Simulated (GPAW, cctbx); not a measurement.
# Bonding in Bi2Te3 as X-rays see it

Question: by how much does bonding change the X-ray structure factors of Bi2Te3, how firmly does DFT give the change, and what does a routine refinement make of it?

**Measured cell.** a = 4.3866 Å, c = 30.4978 Å, by powder X-ray diffraction (“Unexplored photoluminescence from bulk and mechanically exfoliated few layers of Bi2Te3”, 2018, arxiv:1806.02025).

The start was typed in with rough parameters and relaxed. All numbers below are calculated, apart from the measured values cited.

## Step 1: Relax the structure

The density hangs on the geometry, so cell and atoms are relaxed first, with the symmetry held. The cutoff is set higher than for the density because stress converges slowly with plane waves.

Settings: GPAW 26.7.0, PBE, 570 eV, 6×6×6 k-points, Fermi–Dirac width 0.1 eV, BFGS to 0.03 eV/Å.

```text
cell
1.0
    -2.220000000    3.845152793    0.000000000
    -4.440000000    0.000000000    0.000000000
    -2.220000000    1.281717598   10.333333333
Bi Te
2 3
Direct
0.600000000 0.600000000 0.200000000
0.400000000 0.400000000 0.800000000
0.000000000 0.000000000 0.000000000
0.210000000 0.210000000 0.370000000
0.790000000 0.790000000 0.630000000
```

```console
$ OMP_NUM_THREADS=1 mpirun -n 8 gpaw python run.py > gpaw.log
```

```text
BFGS:    0      -20.123727        0.214320
BFGS:    1      -20.125152        0.194023
BFGS:    2      -20.130088        0.117364
BFGS:    3      -20.130579        0.105910
...
BFGS:   14      -20.142276        0.052374
BFGS:   15      -20.143245        0.046553
BFGS:   16      -20.143710        0.022282
cell  4.4389 4.4389 10.9024  78.25 78.25 60.00
volume 180.825 A^3, largest force 0.022 eV/A, largest stress 0.05 GPa
```

After 16 steps the volume has changed by +2.5 % and the energy by -0.020 eV; the largest stress left is 0.05 GPa. It took 29 min on 8 cores of Arm Neoverse N1 (shared host), peak memory 4.9 GiB.

Relaxed structure: R-3m (no. 166), a = 4.4389 Å, b = 4.4389 Å, c = 31.7908 Å, α = 90.00°, β = 90.00°, γ = 120.00°.

| atom | mult. | x | y | z |
| --- | --- | --- | --- | --- |
| Bi1 | 6 | 1/3 | 2/3 | 0.0644 |
| Te1 | 3 | 0 | 0 | 0 |
| Te2 | 6 | 2/3 | 1/3 | 0.1188 |

The relaxed a is +1.2 % from the measured value and c +4.2 %; the calculation has no thermal expansion or zero-point motion.

## Step 2: Density and charge transfer

X-rays see the whole electron density, so the PAW density is rebuilt with its core regions. Subtracting spherical free atoms from the same code cancels the cores and leaves the deformation density Δρ, the part due to bonding.

Settings: PBE, 450 eV, 6×6×6 k-points, Fermi–Dirac width 0.1 eV; primitive cell of 5 atoms.

```console
$ OMP_NUM_THREADS=1 mpirun -n 8 gpaw python run.py > gpaw.log
```

```text
|iter:   1|       0s |  -20.384456 | -0.39 |       |
|iter:   2|      19s |  -20.300266 | -2.28 | -1.30 |
|iter:   3|      32s |  -20.241878 | -2.43 | -1.35 |
...
|iter:   8|     100s |  -20.112833c| -5.76 | -3.63 |
|iter:   9|     112s |  -20.112835c| -6.90 | -4.60c|
|iter:  10|     124s |  -20.112835c| -7.79c| -4.87c|
```

```text
gpts.py:43: UserWarning: Initial realspace grid (24,24,54) inconsistent with symmetries.
gpts.py:70: UserWarning: Using symmetrized grid: (54,54,54).
gpts.py:43: UserWarning: Initial realspace grid (24,24,54) inconsistent with symmetries.
gpts.py:70: UserWarning: Using symmetrized grid: (54,54,54).
gpts.py:43: UserWarning: Initial realspace grid (24,24,54) inconsistent with symmetries.
gpts.py:70: UserWarning: Using symmetrized grid: (54,54,54).
gpts.py:43: UserWarning: Initial realspace grid (24,24,54) inconsistent with symmetries.
gpts.py:43: UserWarning: Initial realspace grid (24,24,54) inconsistent with symmetries.
gpts.py:43: UserWarning: Initial realspace grid (24,24,54) inconsistent with symmetries.
gpts.py:43: UserWarning: Initial realspace grid (24,24,54) inconsistent with symmetries.
gpts.py:70: UserWarning: Using symmetrized grid: (54,54,54).
gpts.py:70: UserWarning: Using symmetrized grid: (54,54,54).
gpts.py:70: UserWarning: Using symmetrized grid: (54,54,54).
gpts.py:43: UserWarning: Initial realspace grid (24,24,54) inconsistent with symmetries.
gpts.py:70: UserWarning: Using symmetrized grid: (54,54,54).
gpts.py:70: UserWarning: Using symmetrized grid: (54,54,54).
grid (108, 108, 108)  electrons 322.000  moved by bonding 0.898 e
deformation density beyond 0.5 A of the nuclei: max 0.062, min -0.058 e/A^3
atom        x       y       z   Voronoi charge  moment
Bi1    0.6022  0.6022  0.1933      0.247       0.00
Bi2    0.3978  0.3978  0.8067      0.247       0.00
Te3    0.0000  0.0000  0.0000     -0.230       0.00
Te4    0.2145  0.2145  0.3564     -0.132       0.00
Te5    0.7855  0.7855  0.6436     -0.132       0.00
mean inner potential of superposed free atoms 15.808 V
total magnetic moment 0.000 muB
```

Deformation density in a plane through the shortest contact of the Bi atom at the origin, in 0.01 e/Å³ (clipped at ±99); x from -1.6 to 4.7 Å, y from 2.4 down to -2.4 Å:

```text
  3   2  -2  -3  -2   0   0   0   0   0   0   0   0   0   0   0
  1   1   2   3   4   3   1   0   0   0   0   0   0   0   0   0
  0   1   3   5   6   3   1   0   0   0   0   0   0   0   0   0
  0  -1   0   1   1  -1  -1   0   0   0  -1   0   0   0   0   0
  0  -2  -3  -1   0  -3  -4   0   2   1   0   2   2   1   0   0
  1  -2   1  -1   .   0  -3   2   5   2  -2   .  -1   3   0   0
  2  -1   3   .   .   3  -1   4   6   2   0   .   .   2   0   0
  2  -1   1  -2   .  -1  -2   2   5   0  -4   .  -1   0  -1   0
  1  -1  -3   1   3  -1  -3   1   2   1  -2  -1   1   1   0   0
  0  -1  -1  -1  -1  -1  -2   0   1   2   3   5   5   2   1   0
  0   0   1   2   2   1   0   0   0   1   3   5   4   2   0   0
  0   1   2   3   3   2   1   0  -1  -1  -1   0  -1  -2  -1   0
  1   1   1   1   1   1   1   1  -1  -3  -1   0   0  -4  -2   2
```

Atoms in or within 0.15 Å of the plane: Bi (0.0, 0.0), Te (3.1, 0.0) Å. Dots mark points within about 0.45 Å of a nucleus; large values next to them are atomic features.

Te gains most (-0.16 e) and Bi loses most (+0.25 e), in averages over each element's sites, as electronegativity suggests. Such charges fall far short of formal ones, since overlapping free atoms already put density on their neighbours. Along the shortest contact from the Bi atom at the map's origin, Bi–Te at 3.09 Å, Δρ is +0.06 e/Å³ at the midpoint and highest, +0.06, 1.72 Å from Bi (points within 0.5 Å of a nucleus left out): a modest build-up. Point values carry grid noise of about 0.01 e/Å³. The run needed 10 iterations, 2.9 min.

## Step 3: Structure factors

The Fourier components of Δρ, added to those of the free atoms, give the static X-ray structure factors; the Mott–Bethe relation turns them into the Fourier components V of the potential that fast electrons feel.

```text
static structure factors of the conventional cell: F in electrons, V (Mott-Bethe) in volts
   h  k  l      d  |F| table  |F| free   |F| DFT   change   |V| free  |V| DFT  change %
   0  0  3 10.5969   134.560   134.495   134.454   -0.041     1.700    1.738      2.3
   0  0  6  5.2985   280.117   279.844   279.343   -0.501     3.193    3.312      3.7
   1  0  1  3.8164   165.342   165.001   164.415   -0.586     1.086    1.158      6.6
   1  0 -2  3.7365    17.337    17.192    16.905   -0.288     0.254    0.220    -13.4
   0  0  9  3.5323    11.299    10.828     9.859   -0.969     1.414    1.312     -7.2
   1  0  4  3.4606    71.205    70.792    70.007   -0.784     0.431    0.352    -18.4
   1  0 -5  3.2897   819.015   819.022   819.238    0.216    10.402   10.382     -0.2
   1  0  7  2.9342    36.960    37.097    37.176    0.079     0.876    0.870     -0.7
   1  0 -8  2.7630   252.529   252.500   252.659    0.159     2.828    2.818     -0.4
   0  0 12  2.6492    37.438    37.534    37.294   -0.240     0.730    0.744      1.9
   1  0 10  2.4499   690.857   690.886   690.512   -0.373     7.546    7.565      0.3
   1  0-11  2.3101   326.586   326.508   326.449   -0.058     3.138    3.140      0.1
   1  1  0  2.2194   769.920   770.021   769.490   -0.531     8.157    8.179      0.3
   1  1  3  2.1723   113.166   113.107   113.044   -0.063     0.924    0.927      0.3
```

The largest X-ray change is -0.97 e on 009, 8.9 % of |F|. For electrons V goes as (Z − F)/g², so a change of F counts against Z − F, which is small at low angle and wherever the atoms' terms cancel: |V| of 104 moves by -18.4 % (0.43 to 0.35 V) against -1.1 % in |F|. The last three rows still change by up to 0.53 e; the table stops while the angles are still low. The tabulated Hartree–Fock atoms differ from the free DFT atoms by up to 0.47 e, so the choice of reference atom matters too.

## Step 4: Which functional?

The same geometry is run with other functionals, to see whether the bonding signal is larger than the spread between approximations. Free atoms are LDA for LDA and PBE otherwise; meta-GGAs and hybrids keep PBE cores. Any other changed setting is in the row's label.

```
                 run  ΔF 009 (e)  ΔF 104 (e)  ΔF 101 (e)  q(Te) (e)  moved (e)     time
                 PBE      -0.969      -0.784      -0.586     -0.165      0.898  2.9 min
                 LDA      -0.874      -0.710      -0.536     -0.152      0.833  2.5 min
                RPBE      -1.022      -0.820      -0.611     -0.173      0.970  3.1 min
              r2SCAN      -1.031      -0.863      -0.657     -0.191      1.017  9.5 min
          PBE 300 eV      -0.971      -0.788      -0.588     -0.163      0.820     82 s
          PBE 650 eV      -0.967      -0.784      -0.587     -0.164      0.882  4.8 min
           PBE 2×2×2      -0.984      -0.960      -0.603     -0.172      0.985     32 s
PBE 150 eV (unsound)      -0.970      -0.788      -0.586     -0.158      0.811     16 s
```

At the base's settings ΔF(009) spans -1.031 to -0.874 e, a spread of 16 % of the PBE value; over the three listed reflections the spread is at most 21 %, so sign and size hold across the functionals. The run marked unsound (cutoff far too low) misses ΔF(009) by 0.001 e. Times are from shared hosts.

## Step 5: Refining ordinary atoms against data with bonding

Routine crystallography fits spherical atoms. To see the bias, intensities are simulated from tabulated atoms plus the DFT change ΔF, so that bonding alone can misfit (11788 reflections of the full sphere, merged to the counts below, to 0.4 Å, 0.5 % proportional noise plus counting noise, assumed isotropic U as listed, Δρ smeared by the mean U) and refined with cctbx over different ranges.

| range | data | R1 | GooF | U Bi1 (true 0.0036) | U Te1 (true 0.0043) | U Te2 (true 0.0043) | largest shift (Å) | Δρ max, min (e/Å³) |
| --- | --- | --- | --- | --- | --- | --- | --- | --- |
| all data | 1194 | 0.0040 | 0.97 | 0.0036 | 0.0043 | 0.0043 | 0.0000 | 0.69, -0.50 |
| low resolution, d > 0.84 | 155 | 0.0028 | 1.03 | 0.0036 | 0.0043 | 0.0043 | 0.0000 | 0.20, -0.20 |
| high order, d < 0.75 | 982 | 0.0045 | 0.96 | 0.0036 | 0.0043 | 0.0043 | 0.0000 | 0.61, -0.44 |
| occupancies free, d > 0.7 | 255 | 0.0028 | 0.98 | 0.0036 | 0.0043 | 0.0043 | 0.0000 | 0.24, -0.33 |

With all data GooF is 0.97, so at this noise the bonding hardly shows; the top residual peak lies 1.95 Å from Bi and 2.56 Å from Te. No U is off by more than 3 s.u. at low resolution. With Bi1 held at 1 and the scale free, the other occupancies refine to Te1 1.000(0.001) and Te2 1.000(0.001), within three s.u. of full.

## Step 6: Answer

Bonding moves 0.90 e in the primitive cell of Bi2Te3 and changes the structure factors of the conventional cell in the table above by at most 0.97 e (009, 8.9 %), and among reflections above 2 % of the strongest by up to 1.7 % (1 0 -2). The shortest bond, Bi–Te, has Δρ = +0.06 e/Å³ at its midpoint. At the base's settings ΔF(009) spans -1.031 to -0.874 e, a spread of 16 % of the PBE value; over the three listed reflections the spread is at most 21 %, so sign and size hold across the functionals. With all data GooF is 0.97, so at this noise the bonding hardly shows. Limits: static density, frozen cores, no spin–orbit coupling.

[Outputs are excerpts: Python notices, other lines and further rows are left out; steps that failed or that the build refused (PBEsol, TPSS) are not shown.]

[Logs are printed without paths, hosts, clocks, repeated set-up lines and the standing remarks that a program may print on its own settings, such as how far it seeks lower states.]
